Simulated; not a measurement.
# Charge state −2 of V_Al-V_N in AlN (F-43m), part 2 of 2

How does the lattice of AlN (F-43m) respond to V_Al-V_N at charge −2, and which states lie at the filling edge? The model is a cell of 54 host atoms with 1 Al and 1 N taken out.

Plane-wave PAW DFT, r2SCAN; relaxation and single points of a defect supercell at fixed charge in a uniform background.

So far: The starting structure; Relaxing the atoms, r2SCAN.

### 3. Single point on the relaxed structure

Level of this step: plane-wave PAW DFT, r2SCAN; single point of a charged defect supercell on the structure relaxed with r2SCAN; PAW set soft_1.

The relaxed structure is kept and the sampling changed to a 2×2×2 shifted mesh. This run also reports how far each state near the gap is spread, and the spin density at the nuclei.

The sampling is now a 2×2×2 shifted mesh.

qm2_M2.point/input.yaml

```yaml
crystal:
  checkpoint: "../qm2_M2.relax.run"
  host: checkpoint
total_charge: -2
basis:
  ecutwfc: 500
  xc_grid: 2
hamiltonian:
  xc: r2scan
  pseudopotentials: { kind: paw, paw: { folder: soft_1 } }
kpoints:
  mp_grid: { grid: [2, 2, 2], shift: [0.5, 0.5, 0.5] }
magnetization:
  spin_polarized: true
  initial_magnetization: 2
  spin_locking: { lock_magnetization: hard }
scf:
  occupations: { method: fermi_dirac, width: 0.01 }
  max_iter: 80
output:
  forces: true
  eigenvalues: true
  charged_corrections:
    epsilon: 4.64
    static_epsilon: 8.51
    defect_position: [0.375, 0.541667, 0.708333]
  eigenstates: { localisation: true }
  populations: true
  efg: {}
checkpoint:
  read: "../qm2_M2.relax.run"
  write: "../qm2_M2.point.run"
  compress: false
  write_wavefunctions: false
  write_every: 100000
```

Run with:

```bash
> dft run input.yaml --threads 4 --pin off --max-ram 7536MiB --backend cpu --events-out ev --progress --plain --runs-dir out
```

Numbers of over 12 decimals in the logs are rounded to 6 here.

Log:

```text
[...]
crystal.checkpoint: the structure is that of <dir>, a `relax` run, at its step 12: its result, under r2scan at a charge of -2 e; 52 atoms read, 0 with a starting moment; crystal.structure_sha256 for this input is
[...]
Crystal: 52 atoms, lattice volume = 563.102 Å³
Basis set: ecut = 500 eV, 14331 PW (Γ), exchange–correlation on 144×144×144 points (8 copies of the dense FFT grid, shifted against one another)
Bands: 158, of which v1, the nominal top of the filled ones, is band 105 counted from 1 (104 counted from 0)
Symmetry: 1 space group operations
[...]
k-points: 4 of 8 (time reversal used)
[...]
Stability of the state it starts from, as read at its close in the collinear treatment: not read, because the mixer in use, unlike msr1, does not test its closes by its own steps (another_mixer); its run was given moments
Starting moments: Σ|m| = 2 μB on 52 of 52 sites; this step starts from the density that it was given
[...]
SCF iter  16: F=-24113.157689 eV  HF=-24113.157689 eV  |F-HF|=7.79e-10  |Δ(HF+E_count)|=   2.80e-9  Δρ=4.80e-7 (↑4.72e-7 ↓4.80e-7)  dr2=4.48e-9  dr2_τ=3.70e-11  dr2_m=1.29e-10  M=2.000 μB ∫|m|=2.193 μB  ethr=2.09e-11  ⟨swp⟩=3.1  Hψ=2793  notcnv=0
SCF 1 converged in 16 iterations: F = -24113.157689 eV  dr2 = 4.48e-9
[...]
this state was not tested for a lower state beside it, because the mixer in use, unlike msr1, does not test its closes by its own steps (another_mixer; see scf.mixing.algorithm and scf.lower_state_search)
SCF converged after 16 iterations
Magnetization: 2.0000 μB (106.0000 up, 104.0000 down)
Absolute magnetization: 2.1992 μB (∫|ρ↑−ρ↓|, with the PAW one-centre terms)
[...]
Per-site moments (μB) at R_I (Å): [(0.000882144, 0.776791), (0.00117294, 0.780543), (0.000525179, 0.779196), [... 49 left out ...]
Free energy (F): -24113.157689 eV
[...]
Internal energy: -24113.157536 eV  (E = F + TS)
E sigma→0 (E₀):  -24113.157613 eV
Entropy (-TS):   -0.000153 eV (-0.003 meV/atom)
Fermi energy:    8.823854 (↑ 10.245291, ↓ 7.737125) eV
[...]
--- Forces (eV/Å), atoms counted from 1 ---
  atom   1  Al     0.03190160     0.03785062     0.02206846
  atom   2  N     -0.05967982    -0.05484335    -0.01607140
  [... 5 atoms left out ...]
  atom   8  N     -0.04985820     0.08426199     0.00031211
  [... 4 atoms left out ...]
  atom  13  Al     0.00437648    -0.31675141     0.03864048
  [... 4 atoms left out ...]
  atom  18  N     -0.11429796     0.00787384     0.06140900
  [... 6 atoms left out ...]
  atom  25  Al     0.06221683    -0.00422658    -0.15093225
  [... 3 atoms left out ...]
  atom  29  Al    -0.02355922    -0.01990465    -0.02752079
  atom  30  Al     0.22546115     0.13536021    -0.20869561
  [... 2 atoms left out ...]
  atom  33  N      0.07979675    -0.01887898    -0.11373633
  atom  34  N     -0.14772993    -0.07655300    -0.14614681
  [... 9 atoms left out ...]
  atom  44  N     -0.00962267     0.09638557    -0.05382884
  atom  45  Al    -0.16146310     0.00651748     0.04537258
  [... 7 atoms left out ...]
  max |Σ_I F_I| component: 1.63e-3 eV/Å
--- PAW observables at the nuclei: V_zz in 10²¹ V/m², potentials from the cell's mean, atoms counted from 1 ---
  [... 14 lines on atoms farther from the defect left out ...]
  atom   8  N  V_zz =    +1.425754   η = 0.3528   by run symmetry: allowed
            electrostatic potential = -515.831598 V   contact ρ = 1411.389276 e/Å³   contact ρ_s (e/Å³): all electrons +0.071958, valence +0.070384
  [... 8 lines on atoms farther from the defect left out ...]
  atom  13  Al V_zz =    -1.670116   η = 0.4673   by run symmetry: allowed
[...]
atom  18  N  V_zz =    +2.062813   η = 0.0779   by run symmetry: allowed
[...]
atom  25  Al V_zz =    +1.708871   η = 0.1128   by run symmetry: allowed
[...]
atom  29  Al V_zz =    +0.766918   η = 0.9034   by run symmetry: allowed
[...]
atom  30  Al V_zz =    -2.375767   η = 0.0558   by run symmetry: allowed
[...]
atom  33  N  V_zz =    +4.962241   η = 0.0162   by run symmetry: allowed
[...]
atom  34  N  V_zz =    -0.411762   η = 0.1517   by run symmetry: allowed
[...]
atom  44  N  V_zz =    +1.427015   η = 0.3760   by run symmetry: allowed
[...]
atom  45  Al V_zz =    +1.595614   η = 0.1666   by run symmetry: allowed
[...]
--- Charged-cell corrections in eV (Makov–Payne, q = -2.000 e, ε = 4.640 of the electrons, 8.510 with the ions) ---
[...]
E_corr1          = +2.170906  (monopole, q²α_M/2εL)
  F Makov-Payne    = n/a  (the rows are of the electrons' constant alone; dft place-levels tells what screens the charge)
[...]
--- Band table (eV; the first three rows and the last of 8) ---
[...]
[... further k-points left out ...]
--- Löwdin populations: 52 sites ---
  site symbol       q [e]    m [muB]
     0     Al      1.9097     0.0068
     1      N      6.0627     0.0017
  [... 5 atoms left out ...]
     7      N      6.0427     0.0068
  [... 4 atoms left out ...]
    12     Al      1.9253    -0.0062
  [... 4 atoms left out ...]
    17      N      5.9962     0.2954
  [... 6 atoms left out ...]
    24     Al      2.2439     0.1365
  [... 3 atoms left out ...]
    28     Al      2.2298     0.2061
    29     Al      1.9198     0.0023
  [... 2 atoms left out ...]
    32      N      5.9067     0.5138
    33      N      6.0685     0.1109
  [... 9 atoms left out ...]
    43      N      6.0438     0.0088
    44     Al      2.2443     0.1405
  [... 7 atoms left out ...]
  spilling = 0.008704 (of n_electrons = 210.000000)
```

The job ended after 2 min (4 threads of Arm Neoverse V1, shared host; peak memory 2.9 GiB; 7.9 min of CPU time).

Under r2SCAN at a 2×2×2 shifted mesh the largest force component on this structure is 0.32 eV/Å, so it isn't at rest in these settings.

States next to the filling edge at the first k-point, on the run's own zero (eigenstates.tsv). The participation number counts the atoms that a state is spread over, of 52; bands count from 0.

| spin | band | energy (eV) | occupation | participation | largest share on | share |
| --- | --- | --- | --- | --- | --- | --- |
| down | 98 | 6.025 | 1.00 | 18.0 | N34 | 0.16 |
| down | 99 | 6.102 | 1.00 | 23.1 | N34 | 0.12 |
| down | 100 | 6.118 | 1.00 | 22.9 | N18 | 0.09 |
| down | 101 | 6.368 | 1.00 | 7.5 | N34 | 0.26 |
| down | 102 | 7.018 | 1.00 | 10.5 | Al25 | 0.17 |
| down | 103 | 7.615 | 1.00 | 4.8 | N34 | 0.41 |
| down | 104 | 7.997 | 0.00 | 3.6 | N33 | 0.41 |
| down | 105 | 10.932 | 0.00 | 18.7 | Al25 | 0.12 |
| down | 106 | 11.389 | 0.00 | 30.9 | Al29 | 0.10 |
| down | 107 | 11.421 | 0.00 | 46.9 | Al9 | 0.04 |
| down | 108 | 11.628 | 0.00 | 45.6 | Al29 | 0.04 |
| up | 100 | 6.051 | 1.00 | 19.5 | N34 | 0.14 |
| up | 101 | 6.092 | 1.00 | 27.5 | N48 | 0.08 |
| up | 102 | 6.621 | 1.00 | 13.6 | N34 | 0.14 |
| up | 103 | 6.858 | 1.00 | 5.8 | N18 | 0.35 |
| up | 104 | 7.180 | 1.00 | 4.5 | N34 | 0.43 |
| up | 105 | 9.819 | 1.00 | 12.2 | Al45 | 0.15 |
| up | 106 | 11.145 | 0.00 | 17.8 | Al29 | 0.15 |
| up | 107 | 11.343 | 0.00 | 45.9 | Al9 | 0.04 |
| up | 108 | 11.564 | 0.00 | 45.7 | Al29 | 0.04 |
| up | 109 | 11.674 | 0.00 | 42.1 | Al45 | 0.05 |
| up | 110 | 11.835 | 0.00 | 43.1 | Al45 | 0.04 |

Under r2SCAN at the first k-point of a 2×2×2 shifted mesh, the highest filled state is spin up, spread over 12 of 52 atoms, and the lowest empty one, 1.82 eV below it, is spin down, spread over 4 of 52 atoms.

Valence electrons by atom (Löwdin), nearest atoms first, with the excess over far atoms of the same element, which can also hold differences between inequivalent host sites (the log counts sites from 0):

| atom | distance from the centre (Å) | electrons | excess |
| --- | --- | --- | --- |
| Al25 | 2.29 | 2.244 | 0.330 |
| Al45 | 2.29 | 2.244 | 0.330 |
| Al29 | 2.34 | 2.230 | 0.316 |
| N34 | 2.52 | 6.068 | 0.006 |
| N18 | 2.54 | 5.996 | -0.066 |
| N33 | 2.58 | 5.907 | -0.156 |
| N8 | 3.19 | 6.043 | -0.020 |
| N44 | 3.19 | 6.044 | -0.019 |

The largest moments in the atoms' spheres: N33 0.35, N18 0.20, N34 0.07, N48 0.05, N20 0.04, N26 0.04 μB.

Isotropic hyperfine couplings from the contact spin densities (Fermi contact term with core polarisation, no dipolar part), the largest:

| atom | isotope | distance from the centre (Å) | contact spin density (e/Å³) | A (MHz) |
| --- | --- | --- | --- | --- |
| Al29 | 27Al | 2.34 | 1.83 | 157.9 |
| Al45 | 27Al | 2.29 | 0.211 | 18.2 |
| Al25 | 27Al | 2.29 | 0.209 | 18.1 |
| N33 | 14N | 2.58 | 0.558 | 13.4 |
| N26 | 14N | 3.27 | 0.555 | 13.3 |
| N46 | 14N | 3.27 | 0.544 | 13.0 |
| Al49 | 27Al | 3.21 | -0.122 | -10.5 |
| Al32 | 27Al | 3.24 | -0.122 | -10.5 |
| Al27 | 27Al | 4.97 | 0.121 | 10.4 |
| Al11 | 27Al | 4.97 | 0.117 | 10.1 |

From the caveats of place-levels on the r2SCAN run of this state at a 2×2×2 shifted mesh, each cut to its opening words:

- charge −2 (2 μB): it parts from the run at its places by a charge that spreads by about 2.1 Å along one vector (1.3 Å or more is wide), by its potential at epsilon 4.64, taken [...]
- charge −2 (2 μB): the host's ions (past the first shell or, of a walk that freed a part, those that it held) aren't shown at rest: they stand up to 0.068 Å off their sites, 0.48 [...]
- charge −2 (2 μB): its moments are held at its close (magnetization.spin_locking), by a field of 1.031 eV a Bohr magneton, and its energy and levels are of the state that this [...]
- charge −2 (2 μB): flagged: stability check not made

### 4. Outcome

```json
{
 "charge": "−2",
 "total moment": "2.00 μB, locked in the input",
 "energy over the lowest state of this charge, uncorrected": "2.50 eV",
 "energy gained in the first finished relaxation of this state as set up": "2.61 eV, from the randomly displaced start",
 "largest displacement from the ideal sites": "0.21 Å",
 "atoms nearest to the centre": "Al 2.29, Al 2.29, Al 2.34, N 2.52, N 2.54, N 2.58 Å",
 "correction by place-levels, image charge and alignment (r2SCAN)": "2.06 eV",
 "highest filled state at the first k-point": "spin up, spread over 12 of 52 atoms",
 "lowest empty state at the first k-point": "1.82 eV below it, spin down, spread over 4 of 52 atoms"
}
```

At charge −2 the cell relaxes by 2.61 eV from its start (a figure that depends in part on that start) in its first finished relaxation; after the last one (r2SCAN) atoms stand up to 0.21 Å from the ideal sites; at the first k-point the highest filled state is spread over 12 of 52 atoms and the lowest empty one lies 1.82 eV below it. place-levels (r2SCAN) holds charge −2 at 0 μB (lowest) and 2 μB (2.42 eV over the lowest), and puts (−1/−2) at 2.45 eV above the valence top, with a gap of 3.92 eV. Another run of this charge, with another spin or start, lies 2.50 eV lower under r2SCAN at a 2×2×2 shifted mesh, so this is not the ground state. The energy fell by 2.608 eV from the randomly displaced start; against the sites as typed, N33 ends farthest off, by 0.21 Å, once the mean shift is taken out. Keep in mind: r2SCAN makes the gap too small and tends to spread out bound carriers; force components of up to 0.32 eV/Å remain in a run at the final settings.

[Logs are printed without paths, hosts, clocks, repeated set-up lines and the standing remarks that a program may print on its own settings, such as how far it seeks lower states.]

[Hosts, paths, dates, database ids (printed as entryN), source tags and the programs' standing remarks are cut or masked in the printed files.]

[A defect's name tells the site on which it was built; relaxed atoms can leave that site.]

[For some hosts the program warned that the k-mesh of the response run may be too coarse for force constants and the static dielectric constant; such warnings are not shown here.]
